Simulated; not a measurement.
# Optical response of a layer of Zn2SeS (model structure), part 2 of 2

Wanted: the polarisability per area and the absorbance of a Zn2SeS (model structure) sheet. The cell was made here by substitution or stacking, whether or not such a phase is known.

DFT, PBE, plane-wave PAW, default files, scalar-relativistic, independent-particle optical response without local fields.

So far: Set-up; Relaxation.

## Step 3: Ground state and bands

The self-consistent density comes first; it also tells whether there is a gap, which decides the occupations and the need for a Drude term.

This step: DFT, PBE, plane-wave PAW, default files, scalar-relativistic, ground state.

input.yaml reads:

```yaml
crystal:
  lattice:
    - [4.0456670151, 0.0, 0.0]
    - [0.0, 4.0456670151, 0.0]
    - [0.0, 0.0, 29.6132246298]
  atoms:
    - { symbol: Se, position: [0.0, 0.0, 0.2711989188] }
    - { symbol: Zn, position: [0.0, 0.5, 0.3221115148] }
    - { symbol: Zn, position: [0.5, 0.0, 0.3221115148] }
    - { symbol: S, position: [0.5, 0.5, 0.3671139347] }
  periodic: [true, true, false]
kpoints:
  mp_grid: { grid: [7, 7, 1] }
  band_path:
    path: [[0.5, 0.5, 0.0], [0.0, 0.0, 0.0], [0.0, 0.5, 0.0], [0.5, 0.5, 0.0]]
    npoints: 20
scf:
  occupations: { method: fermi_dirac, width: 0.05 }
  n_extra_bands: 8
hamiltonian:
  xc: pbe
  pseudopotentials: { kind: paw }
output:
  forces: true
  stress: true
  populations: true
  write_bands: true
  write_density: true
  write_potential: true
  elf: true
  volumetric_format: npy
```

Run with:

```console
$ dft run input.yaml --threads 4 --pin off --max-ram 8192MiB --backend cpu --events-out ev --progress --plain --runs-dir out
```

Numbers of over 12 decimals in the logs are rounded to 6 here.

The program printed:

```text
[...]
Crystal: 4 atoms, lattice volume = 484.692 Å³
Basis set: ecut = 420 eV, 9507 PW (Γ), exchange–correlation on 60×60×400 points (8 copies of the dense FFT grid, shifted against one another)
Bands: 31, of which v1, the nominal top of the filled ones, is band 23 counted from 1 (22 counted from 0)
Symmetry: 8 space group operations
[...]
k-points: 10 of 49
[...]
SCF iter   1: F=—  HF=-13011.453475 eV  |F-HF|=—  |Δ(HF+E_count)|=         —  Δρ=1.15e-3  dr2=2.71e-2  ethr=1.77e-3  ⟨swp⟩=14.9  Hψ=2418  notcnv=0  defer=5
[...]
SCF iter   8: F=-13011.451493 eV  HF=-13011.451492 eV  |F-HF|=6.82e-8  |Δ(HF+E_count)|=   6.34e-7  Δρ=1.91e-6  dr2=1.38e-8  ethr=2.17e-10  ⟨swp⟩=27.1  Hψ=3650  notcnv=0
the search or the solves at the SCF's close seem to have found levels that the self-consistency loop had missed (the run counts 1). By its estimate they hold under 1e-12 electrons; where the run keeps them, the occupations were computed again with them
SCF 1 converged in 8 iterations: F = -13011.451493 eV  dr2 = 1.38e-8
[...]
NSCF: frozen V_eff on 61 k-points
WARN: The output density's exchange-correlation potential varies sharply where the density is thin. Do not read a vacuum level from v_tot or v_xc, or from such a field of the output density. On a cell that repeats whose density bears no net charge and no dipole along the vacuum's axis use v_es (v_loc + v_h of the components); under efield.dipole_correction with no amplitude use v_es + v_field, which holds any externa [...]
SCF converged after 8 iterations
Free energy (F): -13011.451493 eV
[...]
Internal energy: -13011.451493 eV  (E = F + TS)
E sigma→0 (E₀):  -13011.451493 eV
Fermi energy:    -5.011983 eV
[...]
--- Forces (eV/Å), atoms counted from 1 ---
  atom   1  Se    -0.00000000     0.00000000     0.01982452
  atom   2  Zn    -0.00000000     0.00000000    -0.00187384
  atom   3  Zn    -0.00000000     0.00000000    -0.00187384
  atom   4  S      0.00000000     0.00000000    -0.01607900
  max |Σ_I F_I| component: 2.16e-6 eV/Å
--- 2D stress c σ (N/m, compression-positive) ---
        0.011439       0.000000       0.000000
        0.000000       0.011439       0.000000
        0.000000       0.000000       0.000000
  P = ½ c Tr σ = 0.0114 N/m
--- Band table (eV; the first three rows and the last of 10) ---
  k-point 0: bands = [... 19 lower, -8.3632, -6.6462, -6.2604, -6.2604, -3.8398, -3.4567, -2.6857, -0.4245 (-0.4306°), ... 4 higher]
  k-point 1: bands = [... 19 lower, -8.2036, -6.7251, -6.6059, -6.2878, -3.4449, -3.0431, -2.0171, -0.5314 (-0.5321°), ... 4 higher]
  k-point 2: bands = [... 19 lower, -7.8032, -7.2455, -6.7201, -6.3955, -3.2351, -2.5530, -0.8088 (-0.8088°), 0.0063 (0.0062°), ... 4 higher]
  k-point 9: bands = [... 19 lower, -8.7633, -8.2246, -8.2050, -7.8385, -1.9498, -1.7206, -1.5189, -1.4231, ... 4 higher]
  ° read free of the cell's end (the report's vacuum.weakly_bound_levels)
--- Löwdin populations: 4 sites ---
  site symbol       q [e]
     0     Se     16.9160
     1     Zn     10.7933
     2     Zn     10.7933
     3      S      6.9824
  spilling = 0.011194 (of n_electrons = 46.000000)
```

It took 9.9 s on 4 threads of Intel Xeon Platinum 8488C (Sapphire Rapids), shared host; peak memory 1.1 GiB; 38 s of CPU time.

In the SCF lines HF is the Harris–Foulkes energy and dr2 the Hartree energy of the density residual, in eV; the loop may stop once dr2 is under the threshold and the program's other checks hold. Hψ counts applications of the Hamiltonian.

Numbers from this step:

* free energy: -13011.4515 eV
* Fermi energy: -5.012 eV
* gap by band count: 2.421 eV
* electrons: 46
* symmetry operations: 8
* gap on the k-mesh: 2.421 eV
* gap on the path: 2.421 eV
* least direct gap on the path: 2.421 eV

There is a gap, 2.42 eV on the path, so no carriers' term is needed. The cell is left with forces up to 0.02 eV/Å after its relaxation.

Electronic bands along the path, in eV, zero at the Fermi level; v1 is the highest filled band, c1 the lowest empty one:

| point | v4 | v3 | v2 | v1 | c1 | c2 | c3 | c4 |
| --- | --- | --- | --- | --- | --- | --- | --- | --- |
| M | -3.37 | -3.30 | -3.30 | -3.29 | 3.05 | 3.21 | 3.48 | 3.48 |
| halfway | -4.11 | -2.39 | -2.30 | -1.81 | 3.31 | 3.32 | 3.90 | 4.29 |
| Γ | -3.35 | -1.63 | -1.25 | -1.25 | 1.17 | 1.55 | 2.33 | 4.59 |
| halfway | -2.90 | -2.14 | -1.66 | -1.35 | 1.74 | 2.38 | 4.10 | 4.65 |
| X | -2.27 | -2.16 | -2.14 | -1.64 | 2.01 | 2.37 | 4.90 | 5.00 |
| halfway | -3.38 | -3.00 | -2.45 | -2.43 | 3.24 | 3.50 | 3.56 | 3.83 |
| M | -3.37 | -3.30 | -3.30 | -3.29 | 3.05 | 3.21 | 3.48 | 3.48 |

Valence density in the ca plane at fractional y = 0.000, with atoms of Se and Zn within 0.2 Å of it. It is the smooth field of the valence electrons, not physical close to the nuclei.

Values in e/Å³, 6 rows by 16 columns, each cell a mean:
```
 0  0  0  0  0  0  1  8  1  0  0  0  0  0  0  0
 0  0  0  0  0  0  0  0  0  0  0  0  0  0  0  0
 0  0  0  0  0  0  0  0  7  7  0  0  0  0  0  0
 0  0  0  0  0  0  0  0  4  4  0  0  0  0  0  0
 0  0  0  0  0  0  0  1  0  0  0  0  0  0  0  0
 0  0  0  0  0  0  1 15  1  0  0  0  0  0  0  0
```
Atoms in or near the plane, at fractional coordinates: Se at (0.27, 0.00), Zn at (0.32, 0.50).

ELF in the ca plane at fractional y = 0.000, with atoms of Se and Zn within 0.2 Å of it. It is the smooth field of the valence electrons, not physical close to the nuclei.

Values, 6 rows by 16 columns, each cell a mean:
```
0.00 0.00 0.00 0.00 0.04 0.42 0.82 0.58 0.58 0.14 0.02 0.00 0.00 0.00 0.00 0.00
0.00 0.00 0.00 0.00 0.01 0.20 0.62 0.70 0.32 0.16 0.05 0.01 0.00 0.00 0.00 0.00
0.00 0.00 0.00 0.00 0.00 0.01 0.08 0.20 0.08 0.09 0.09 0.01 0.00 0.00 0.00 0.00
0.00 0.00 0.00 0.00 0.00 0.03 0.20 0.32 0.11 0.11 0.08 0.01 0.00 0.00 0.00 0.00
0.00 0.00 0.00 0.00 0.02 0.28 0.72 0.76 0.43 0.15 0.04 0.00 0.00 0.00 0.00 0.00
0.00 0.00 0.00 0.00 0.05 0.45 0.83 0.44 0.58 0.14 0.01 0.00 0.00 0.00 0.00 0.00
```
Atoms in or near the plane, at fractional coordinates: Se at (0.27, 0.00), Zn at (0.32, 0.50).

## Step 4: Spectrum

With the density converged, the vertical transitions are summed over the zone.

This step: DFT, PBE, plane-wave PAW, default files, scalar-relativistic, independent-particle optical response without local fields.

input.yaml, the sections that differ from step 3:

```yaml
kpoints:
  mp_grid: { grid: [7, 7, 1] }
scf:
  occupations: { method: fixed }
output:
  optics:
    e_range: [0, 20]
    de: 0.05
    sigma: 0.15
    nscf_kmesh: { grid: [12, 12, 1] }
    bands: { spectra_wanted_up_to: 20 }
# crystal, hamiltonian: as in step 3
```

The program printed:

```text
[...]
Crystal: 4 atoms, lattice volume = 484.692 Å³
Basis set: ecut = 420 eV, 9507 PW (Γ)
Bands: 28, of which v1, the nominal top of the filled ones, is band 23 counted from 1 (22 counted from 0)
Symmetry: 8 space group operations
[...]
k-points: 10 of 49
[...]
SCF iter   1: F=—  HF=-13011.454811 eV  |F-HF|=—  |Δ(HF+E_count)|=         —  Δρ=1.08e-3  dr2=2.20e-2  ethr=1.77e-3  ⟨swp⟩=6.7  Hψ=1519  notcnv=0  defer=28
[...]
SCF iter  11: F=-13011.451629 eV  HF=-13011.451629 eV  |F-HF|=8.00e-11  |Δ(HF+E_count)|=  6.37e-11  Δρ=1.75e-8  dr2=1.76e-12  ethr=1.00e-12  ⟨swp⟩=26.8  Hψ=1902  notcnv=0
[...]
SCF 1 converged in 11 iterations: F = -13011.451629 eV  dr2 = 1.76e-12
[...]
output.optics: what the bands over the 150 summed would add to eps1, eps2 and the energy-loss function is held between a lower and an upper bound (5 Lanczos steps). eps1, eps2 and their loss function (loss_summed_bands) are given on every row as the summed bands alone make them. Along an axis, on a row where the two bounds hold the loss function to about 1 % of the greater of itself and 0.5 % of |1/eps|, its cell (loss_completed) is given, with the completed eps1 and eps2 that it is formed of (a cell that is left empty reads nan in the table and null in the record). The two bounds hold it so along every axis on all 401 rows up to 20.000 eV. [rest of the remark cut]
SCF converged after 11 iterations
Free energy (F): -13011.451629 eV
[...]
Internal energy: -13011.451629 eV  (E = F + TS)
E sigma→0 (E₀):  -13011.451629 eV
Fermi energy:    -6.260320 eV
[...]
--- Band table (eV; the first three rows and the last of 10) ---
  k-point 0: bands = [... 19 lower, -8.3632, -6.6462, -6.2603, -6.2603, -3.8397, -3.4566, -2.6857, -0.4308, ... 1 higher]
  k-point 1: bands = [... 19 lower, -8.2035, -6.7251, -6.6059, -6.2878, -3.4448, -3.0430, -2.0170, -0.5319, ... 1 higher]
  k-point 2: bands = [... 19 lower, -7.8031, -7.2454, -6.7201, -6.3955, -3.2350, -2.5529, -0.8085 (-0.8085°), 0.0062, ... 1 higher]
  k-point 9: bands = [... 19 lower, -8.7633, -8.2245, -8.2049, -7.8384, -1.9498, -1.7206, -1.5189, -1.4230, ... 1 higher]
  ° read free of the cell's end (the report's vacuum.weakly_bound_levels)
```

It took 85 s on 4 threads; peak memory 2.4 GiB; 5.5 min of CPU time.

Numbers from this step:

| Item | Value |
| --- | --- |
| static polarisability along x | 2.571 Å |
| onset (0.5 % absorbance, or the direct gap if higher) | 2.713 eV |
| strongest absorbance peak | 6.119 eV |
| peak absorbance | 20.81 % |
| least direct gap on the mesh | 2.421 eV |
| bands summed | 150 |
| spectra valid up to | 27.40 eV |
| program's estimate of the k-sum error in Im epsilon | 0.11 % |
| electrons in the f-sum | 18.58 |

The absorbance of the free sheet, E ∥ x or y has structure finer than the step of the table below, so its rows give means over 0.5 eV, whole bins alone (the curve runs from 0 to 20 eV). Peaks (eV: height): 4.75: 14.7, 6.10: 20.8, 7.00: 18.8.

Absorbance of the free sheet, E ∥ x or y against photon energy; means over each step:

| photon energy (eV) | absorbance of the free sheet, E ∥ x or y (%) |
| --- | --- |
| 2.0 | 5.3e-4 |
| 2.5 | 0.152 |
| 3.0 | 1.93 |
| 3.5 | 3.41 |
| 4.0 | 8.09 |
| 4.5 | 12.1 |
| 5.0 | 10.8 |
| 5.5 | 7.76 |
| 6.0 | 17.7 |
| 6.5 | 17.1 |
| 7.0 | 17.2 |
| 7.5 | 11.8 |
| 8.0 | 8.97 |
| 8.5 | 8.59 |
| 9.0 | 6.15 |
| 9.5 | 4.73 |
| 10.0 | 4.42 |
| 10.5 | 3.62 |
| 11.0 | 3.32 |
| 11.5 | 3.07 |
| 12.0 | 2.93 |
| 12.5 | 3.76 |
| 13.0 | 2.98 |
| 13.5 | 2.34 |
| 14.0 | 2.20 |
| 14.5 | 2.11 |
| 15.0 | 2.28 |
| 15.5 | 2.21 |
| 16.0 | 2.48 |
| 16.5 | 2.42 |
| 17.0 | 1.87 |
| 17.5 | 1.99 |
| 18.0 | 1.98 |
| 18.5 | 1.95 |
| 19.0 | 1.86 |
| 19.5 | 1.74 |

Im polarisability per area, E ∥ x or y against photon energy; read off at these points:

photon energy (eV), Im polarisability per area, E ∥ x or y (Å) and a bar:
```
     2.00       0.00 
     2.50       0.05 
     3.00       1.15 #####
     3.50       1.54 #######
     4.00       4.00 #################
     4.50       4.74 #####################
     4.70       5.75 #########################
     5.00       3.65 ################
     5.50       2.15 #########
     6.00       6.39 ############################
     6.10       6.88 ##############################
     6.50       4.82 #####################
     7.00       5.28 #######################
     7.50       2.76 ############
     8.00       1.90 ########
     8.50       1.77 ########
     9.00       1.11 #####
     9.50       0.83 ####
    10.00       0.76 ###
    10.50       0.55 ##
    11.00       0.49 ##
    11.50       0.43 ##
    12.00       0.38 ##
    12.50       0.53 ##
    13.00       0.37 ##
    13.50       0.28 #
    14.00       0.26 #
    14.50       0.23 #
    15.00       0.24 #
    15.50       0.23 #
    16.00       0.25 #
    16.50       0.24 #
    17.00       0.17 #
    17.50       0.18 #
    18.00       0.18 #
    18.50       0.17 #
    19.00       0.16 #
    19.50       0.14 #
    20.00       0.14 #
```

Table of Re polarisability per area, E ∥ x or y by photon energy:

| photon energy (eV) | Re polarisability per area, E ∥ x or y (Å) |
| --- | --- |
| 0 | 2.57 |
| 1 | 2.68 |
| 2 | 3.10 |
| 3 | 4.14 |
| 4 | 4.81 |
| 5 | 0.185 |
| 6 | 2.91 |
| 7 | -1.50 |
| 8 | -1.93 |
| 9 | -1.90 |
| 10 | -1.24 |
| 11 | -0.932 |
| 12 | -0.658 |
| 13 | -0.735 |
| 14 | -0.554 |
| 15 | -0.438 |
| 16 | -0.366 |
| 17 | -0.381 |
| 18 | -0.342 |
| 19 | -0.307 |
| 20 | -0.278 |

## Step 5: Static response with local fields

A static field by perturbation theory: the induced potential is included, and the Born charges come with it.

This step: DFT, PBE, plane-wave PAW, default files, scalar-relativistic, static field response by perturbation theory with local fields.

input.yaml, as its differences from that of step 4:

```diff
@@ -18,8 +18,2 @@
   pseudopotentials: { kind: paw }
-output:
-  optics:
-    e_range: [0, 20]
-    de: 0.05
-    sigma: 0.15
-    nscf_kmesh: { grid: [12, 12, 1] }
-    bands: { spectra_wanted_up_to: 20 }
+dielectric: {}
```

The program printed:

```text
[...]
Crystal: 4 atoms, lattice volume = 484.692 Å³
Basis set: ecut = 420 eV, 9507 PW (Γ), exchange–correlation on 60×60×400 points (8 copies of the dense FFT grid, shifted against one another)
Bands: 28, of which v1, the nominal top of the filled ones, is band 23 counted from 1 (22 counted from 0)
Symmetry: 8 space group operations
k-points: 16 of 49 (irreducible under 2 space group operations, time reversal used)
[...]
SCF iter   1: F=—  HF=-13011.454448 eV  |F-HF|=—  |Δ(HF+E_count)|=         —  Δρ=1.09e-3  dr2=2.21e-2  ethr=1.77e-3  ⟨swp⟩=6.8  Hψ=2426  notcnv=0  defer=46
[...]
SCF iter  11: F=-13011.451493 eV  HF=-13011.451493 eV  |F-HF|=9.09e-11  |Δ(HF+E_count)|=   1.43e-9  Δρ=1.48e-8  dr2=1.16e-12  ethr=1.00e-12  ⟨swp⟩=2.9  Hψ=985  notcnv=0
[...]
SCF 1 converged in 11 iterations: F = -13011.451493 eV  dr2 = 1.16e-12
[...]
DFPT response loops at Γ: preconditioner auto → none (the input reference at scf.mixing.eps_inf says where Resta's filter doesn't serve); β = 0.50; Broyden in place of MSR1
── the response to a field inside a basis, on 10×10×1 k-points: an SCF that follows is theirs, and a resumed run solves both again ──
Bands: 24, of which v1, the nominal top of the filled ones, is band 23 counted from 1 (22 counted from 0)
k-points: 15 of 100
[...]
Eigensolver: Dense (15 Hₖ)
SCF iter   1: F=—  HF=-13011.441494 eV  |F-HF|=—  |Δ(HF+E_count)|=         —  Δρ=7.71e-5  dr2=1.19e-5  ethr=1.00e-1
[...]
SCF iter   4: F=-13011.441500 eV  HF=-13011.441500 eV  |F-HF|=8.74e-9  |Δ(HF+E_count)|=   1.23e-6  Δρ=2.23e-6  dr2=4.07e-8  ethr=8.33e-9
SCF 1 converged in 4 iterations: F = -13011.441500 eV  dr2 = 4.07e-8
[...]
SCF converged after 11 iterations
Free energy (F): -13011.451493 eV
[...]
Internal energy: -13011.451493 eV  (E = F + TS)
E sigma→0 (E₀):  -13011.451493 eV
Fermi energy:    -6.260384 eV
[...]
--- Band table (eV; the first three rows and the last of 16) ---
  k-point 0: bands = [... 19 lower, -8.3632, -6.6463, -6.2604, -6.2604, -3.8398, -3.4567, -2.6858, -0.4265, ... 1 higher]
  k-point 1: bands = [... 19 lower, -8.2036, -6.7251, -6.6060, -6.2878, -3.4449, -3.0432, -2.0171, -0.5320, ... 1 higher]
  k-point 2: bands = [... 19 lower, -7.8032, -7.2455, -6.7202, -6.3956, -3.2351, -2.5531, -0.8089 (-0.8088°), 0.0062, ... 1 higher]
  k-point 15: bands = [... 19 lower, -8.7634, -8.2246, -8.2050, -7.8385, -1.9498, -1.7207, -1.5189, -1.4231, ... 1 higher]
  ° read free of the cell's end (the report's vacuum.weakly_bound_levels)
--- Dielectric response (ions clamped): 3 representative field directions + reference, inside a basis on a mesh of 100 k-points (Σ response iterations 18) ---
  ε∞ (high-frequency dielectric tensor):
        1.982059     0.000000     0.000000
        0.000000     1.982059     0.000000
        0.000000     0.000000     1.150790
  α∞ (the layer's polarisability for a field applied outside it; Å, Gaussian; ε∞ is over the cell's 29.613 Å):
        2.314267     0.000000     0.000000
        0.000000     2.314267     0.000000
        0.000000     0.000000     0.355345
  Born effective charges Z* (e; rows j = field, columns β = displacement):
    site 0:
        -2.18293    0.00000    0.00000
         0.00000   -2.18293    0.00000
         0.00000    0.00000   -0.16827
    site 1:
         2.28655    0.00000   -0.00000
         0.00000    2.26981    0.00000
         0.00000    0.00000    0.19043
    site 2:
         2.26981    0.00000   -0.00000
         0.00000    2.28655    0.00000
         0.00000    0.00000    0.19043
    site 3:
        -2.37343    0.00000   -0.00000
         0.00000   -2.37343    0.00000
        -0.00000    0.00000   -0.21259
  Z* charge neutrality: 5.084e-3 e pre-enforcement
  solved inside a basis spanned on kpoints, on 10×10×1 k-points, its susceptibility summed on 12×12×1: ε∞ is read to err by 5.2e-3, Z* by 1.9e-2 e (field_mesh: kpoints solves on kpoints); Z* is corrected for what the basis lacks
```

Run time: 38 s. Hardware: 4 threads; peak memory 1.7 GiB.

Read-outs, printed or worked out from the files:

```
static polarisability along x : 2.314 Å
```

Polarisability per area with local fields (Å):

```
2.31 0.00 0.00
0.00 2.31 0.00
0.00 0.00 0.36
```

Diagonal elements. Born, by row:

| atom | Z*xx (e) | Z*yy (e) | Z*zz (e) |
| --- | --- | --- | --- |
| Se1 | -2.183 | -2.183 | -0.168 |
| Zn2 | 2.287 | 2.27 | 0.19 |
| Zn3 | 2.27 | 2.287 | 0.19 |
| S4 | -2.373 | -2.373 | -0.213 |

The principal values of the polarisability per area with local fields are 0.36, 2.31 and 2.31 Å.

## Step 6: Summary of results

```yaml
gap_on_the_path: 2.42 eV
least_direct_gap_on_the_path: 2.42 eV
static_polarisability_along_x: 2.57 Å
onset_0p5_absorbance_or_the_direct_gap_if_higher: 2.71 eV
strongest_absorbance_peak: 6.12 eV
peak_absorbance: 20.8 %
static_polarisability_along_x_static_response_with_local_fields: 2.31 Å
```

In words: At this level (PBE, independent particles) the Zn2SeS sheet has a static in-plane polarisability of 2.57 Å (2.31 Å with local fields) and absorbs 0.0 % of green light at normal incidence. The gap on the path is direct, 2.42 eV. In the base run the highest peak of the absorbance is 20.8 % of normally incident light, at 6.12 eV (E ∥ x, up to 20 eV). With local fields and the functional's kernel the static response is 2.31 against 2.57 for independent particles (-10 %). In the base spectrum excitons and phonon-assisted transitions are missing, and so are local fields; PBE gaps are as a rule too small, which pulls the onset down and the polarisability up. In the base run ε includes the program's bounded estimate of what the bands above those summed add. In the base run the cell is 29.6 Å high, and the in-plane polarisability is (ε − 1) times that height over 4π; a run in another cell uses its own height.

[Logs are printed without paths, hosts, clocks, repeated set-up lines and the standing remarks that a program may print on its own settings, such as how far it seeks lower states.]

[Hosts, paths, dates, database ids (printed as entryN), source tags and the programs' standing remarks are cut or masked in the printed files.]
